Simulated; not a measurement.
# ZnO (P6_3mc): Li_Zn-H, q = 0, part 2 of 2

One charge state (0) of a complex in ZnO (P6_3mc), run in a cell of 96 host atoms with 1 Li put on a site of the host and 1 H added.

Plane-wave PAW DFT, PBE; relaxation and single points of a defect supercell.

So far. Step 2 (Relaxing the atoms, PBE): Neighbours of the added atoms: H97: O12 0.97, Li52 2.02, Zn3 2.48 Å.

**3. Single point on the relaxed structure (continued)**

ELF in the ac plane at fractional y = 0.333, through the centre, with atoms of Zn and O and Li and H within 0.45 Å of it. It is the smooth field of the valence electrons, not physical close to the nuclei.

Ten even steps from '_' (0.01 × 1e-1) to '@' (9.61 × 1e-1), each cell a mean:
```
____....______::**%%**##%%--..______....______::**%%**##%%--..__
......________::**%%++++%%++..........________::**##++++%%++....
..____________..==##%%%%##==......____________..==##%%%%##==....
________________..::----::..____________________..::----::..____
::....__________....____......::--::..________......____......::
##**==..______....________..==######==..______....________..==##
**%%**--________..________::####**####--______....________::####
==####--________..........--%%**++####--________..........==%%**
%%##++::____________......--##%%%%%%**::____________......--**%%
--::....__________________..==**++::..____________________..::--
__......__________......__________++%%++________....::::......__
____....______..==****++**++::__..%%@@**______..--**####++..____
____....______--##%%**##@@@@**____..::________::**%%**####--..__
......________--####--**@@@@++________________::**%%++++%%++....
..____________::**%%%%##**--..________________..==##%%%%##==....
________________::====--::______________________..::----::..____
::::..__________..............::::::..________......____......::
##**==..______....________..==####**--..______....________..==##
**%%**--______....________::####**%%**::______....________::####
==####--________....__....--%%**==####--________..........==%%**
%%##++::__________........--**%%%%##++::____________......--**%%
--::::..__________________..::----::..____________________..::--
__......__________..::::......____......__________..::::......__
____....______..--**####++..________....______..--**####++..____
```
Columns run along a (11.4 Å), rows up along c (10.6 Å). Atoms in or near the plane, at fractional coordinates: Zn at (0.33, 0.23), Zn at (0.00, 0.50), O at (0.00, 0.19), O at (0.32, 0.43), Zn at (0.34, 0.75), Zn at (0.00, 0.00), O at (0.00, 0.69), O at (0.33, 0.94), Zn at (0.83, 0.25), Li at (0.56, 0.53), O at (0.50, 0.19), O at (0.83, 0.44), Zn at (0.83, 0.75), Zn at (0.50, 0.00) and more.

Valence density in the ac plane at fractional y = 0.333, through the centre, with atoms of Zn and O and Li and H within 0.45 Å of it. It is the smooth field of the valence electrons, not physical close to the nuclei.

Ten steps, logarithmic in the rise over the least value, from '0' (0 e/Å³) to '9' (29 e/Å³), each cell a mean:
```
85200000146542378620000024664237
32100000246642123210000024664212
00000000134431000000000013443100
00000000012210000000000001221000
00000000124431000000000013542100
32100000159962233210000026995212
64200000148852356521000015884235
65200000013321366521000002332246
43100000000001244310000000000124
21100000000000011110000000000012
53100000000000001463000000000124
96200000122211001564000012332148
85200001255543100121000024664237
32100001366542000000000025664212
00000000245421000000000013442100
00000000122210000000000001221000
00000000123310000000000013552100
32100000158841123210000026995212
64200000269952356420000015884235
65200000134422466520000001221246
43100000001101244310000000000124
21100000000000122100000000000012
53100000000000245310000000000124
96200000122221489720000012222148
```
Columns run along a (11.4 Å), rows up along c (10.6 Å). Atoms in or near the plane, at fractional coordinates: Zn at (0.33, 0.23), Zn at (0.00, 0.50), O at (0.00, 0.19), O at (0.32, 0.43), Zn at (0.34, 0.75), Zn at (0.00, 0.00), O at (0.00, 0.69), O at (0.33, 0.94), Zn at (0.83, 0.25), Li at (0.56, 0.53), O at (0.50, 0.19), O at (0.83, 0.44), Zn at (0.83, 0.75), Zn at (0.50, 0.00) and more.

**4. A variation**

A result that moves with a numerical setting isn't converged in it, so settings are changed against the first run's last step.

File q0_M2.try0/input.yaml:

```yaml
crystal:
  lattice:
    - [9.83804582, 5.67999829, 0.0]
    - [-9.83804572, 5.67999846, 0.0]
    - [0.0, 0.0, 10.58613899]
  atoms:
    - { symbol: Zn, position: [-0.00216221, 0.16540305, 0.24867457] }
    - { symbol: Zn, position: [0.1665309, -0.0006667, 0.24919183] }
[... 3 atom lines left out ...]
    - { symbol: Zn, position: [0.33790169, 0.00446914, 0.49971179] }
[... 5 atom lines left out ...]
    - { symbol: O, position: [0.31640421, 0.33283365, 0.43111349] }
[... 2 atom lines left out ...]
    - { symbol: Zn, position: [0.33787648, 0.33288693, 0.74769021] }
[... 33 atom lines left out ...]
    - { symbol: Zn, position: [0.50025129, 0.16792571, 0.25494531] }
[... 2 atom lines left out ...]
    - { symbol: Li, position: [0.56394764, 0.33294238, 0.5267147] }
[... 5 atom lines left out ...]
    - { symbol: O, position: [0.50295137, 0.16739875, 0.44122356] }
[... 8 atom lines left out ...]
    - { symbol: O, position: [0.5023876, 0.33289806, 0.6913727] }
[... 6 atom lines left out ...]
    - { symbol: Zn, position: [0.66521408, 0.49785529, 0.25494142] }
[... 2 atom lines left out ...]
    - { symbol: Zn, position: [0.66633845, 0.66133042, 0.4997205] }
[... 5 atom lines left out ...]
    - { symbol: O, position: [0.66851561, 0.49844469, 0.44121238] }
[... 2 atom lines left out ...]
    - { symbol: Zn, position: [0.66574896, 0.49931917, 0.75057798] }
[... 10 atom lines left out ...]
    - { symbol: H, position: [0.39823032, 0.33267828, 0.45748057] }
  host:
    repeats: [2, 2, 2]
    atoms:
      - { symbol: Zn, position: [0.0, 0.33333333, 0.49844904] }
      - { symbol: Zn, position: [0.33333333, 0.0, 0.49844904] }
      # ... 10 more atoms of the perfect host
basis:
  ecutwfc: 420
  xc_grid: 2
hamiltonian:
  xc: pbe
kpoints:
  mp_grid: { grid: [1, 1, 1] }
magnetization:
  spin_polarized: true
  initial_magnetization: 2
  spin_locking: { lock_magnetization: hard }
scf:
  occupations: { method: methfessel_paxton, width: 0.3 }
  max_iter: 80
output:
  forces: true
  eigenvalues: true
  charged_corrections:
    epsilon: [5.21, 5.21, 5.27]
    static_epsilon: [10.55, 10.55, 11.59]
    defect_position: [0.5, 0.333333, 0.499225]
```

The run is started by

```
dft run input.yaml --threads 4 --pin off --max-ram 14131MiB --backend cpu --events-out ev --progress --plain --runs-dir out
```

It took 82 s on 4 threads of Arm Neoverse V1, shared host; peak memory 3.2 GiB; 5.4 min of CPU time.

The run converged with other settings, drawn as a test and not checked for convergence; the results below rest on the first set.

What was changed: scf.occupations.method = "methfessel_paxton" (was "fermi_dirac") and scf.occupations.width = 0.3 (was 0.01).

Its energy stands 0.049 eV below that of the sound run, in free energy, which holds the smearing's entropy term.

From the caveats of place-levels on the PBE run of this state at the zone centre alone, each cut to its opening words:

- charge 0 (2 μB): its only k-point is the zone centre, where a defect's energies can be off by tenths of an eV or more
- charge 0 (2 μB): its displacements don't fall off away from the defect: farther atoms stand 0.015 Å off the host's places
- charge 0 (2 μB): its moments are held at its close (magnetization.spin_locking), by a field of 0.390 eV a Bohr magneton, and its energy and levels are of the state that this [...]

**5. Results**

```json
{
  "charge": "0",
  "total moment": "2.00 μB, locked in the input",
  "energy over the lowest state of this charge, uncorrected": "0.78 eV",
  "energy gained in the first finished relaxation of this state as set up": "5.03 eV, from the start as set up",
  "largest displacement from the places given at the start": "0.78 Å",
  "atoms nearest to the centre": "Li 0.78, H 1.23, O 1.99, O 2.00, O 2.03, O 2.20 Å",
  "states at the filling edge": "filled in part"
}
```

What this shows: At charge 0 the cell relaxes by 5.03 eV from its start (a figure that depends in part on that start) in its first finished relaxation; after the last one (PBE) atoms stand up to 0.78 Å from the places given at the start. place-levels (PBE) holds charge 0 at 0 μB (lowest) and 2 μB (0.78 eV over the lowest). Another run of this charge, with another spin or start, lies 0.78 eV lower under PBE at the zone centre alone, so this is not the ground state. The energy fell by 5.032 eV from the randomly displaced start; against the sites as typed, Li52 ends farthest off, by 0.78 Å, once the mean shift is taken out. Under PBE at the zone centre alone, some levels at the filling edge are filled in part, under a smearing of 0.01 eV. Under PBE the spin or a carrier reads as spread out; as far as it is, those hyperfine couplings shrink as the cell grows and aren't those of a centre alone. Limits: sampling at the zone centre alone can move energies of charged and open-shell states by tenths of an eV or more in cells of this size; PBE makes the gap too small and tends to spread out bound carriers.

[Logs are printed without paths, hosts, clocks, repeated set-up lines and the standing remarks that a program may print on its own settings, such as how far it seeks lower states.]

[Hosts, paths, dates, database ids (printed as entryN), source tags and the programs' standing remarks are cut or masked in the printed files.]

[A defect's name tells the site on which it was built; relaxed atoms can leave that site.]

[For some hosts the program warned that the k-mesh of the response run may be too coarse for force constants and the static dielectric constant; such warnings are not shown here.]
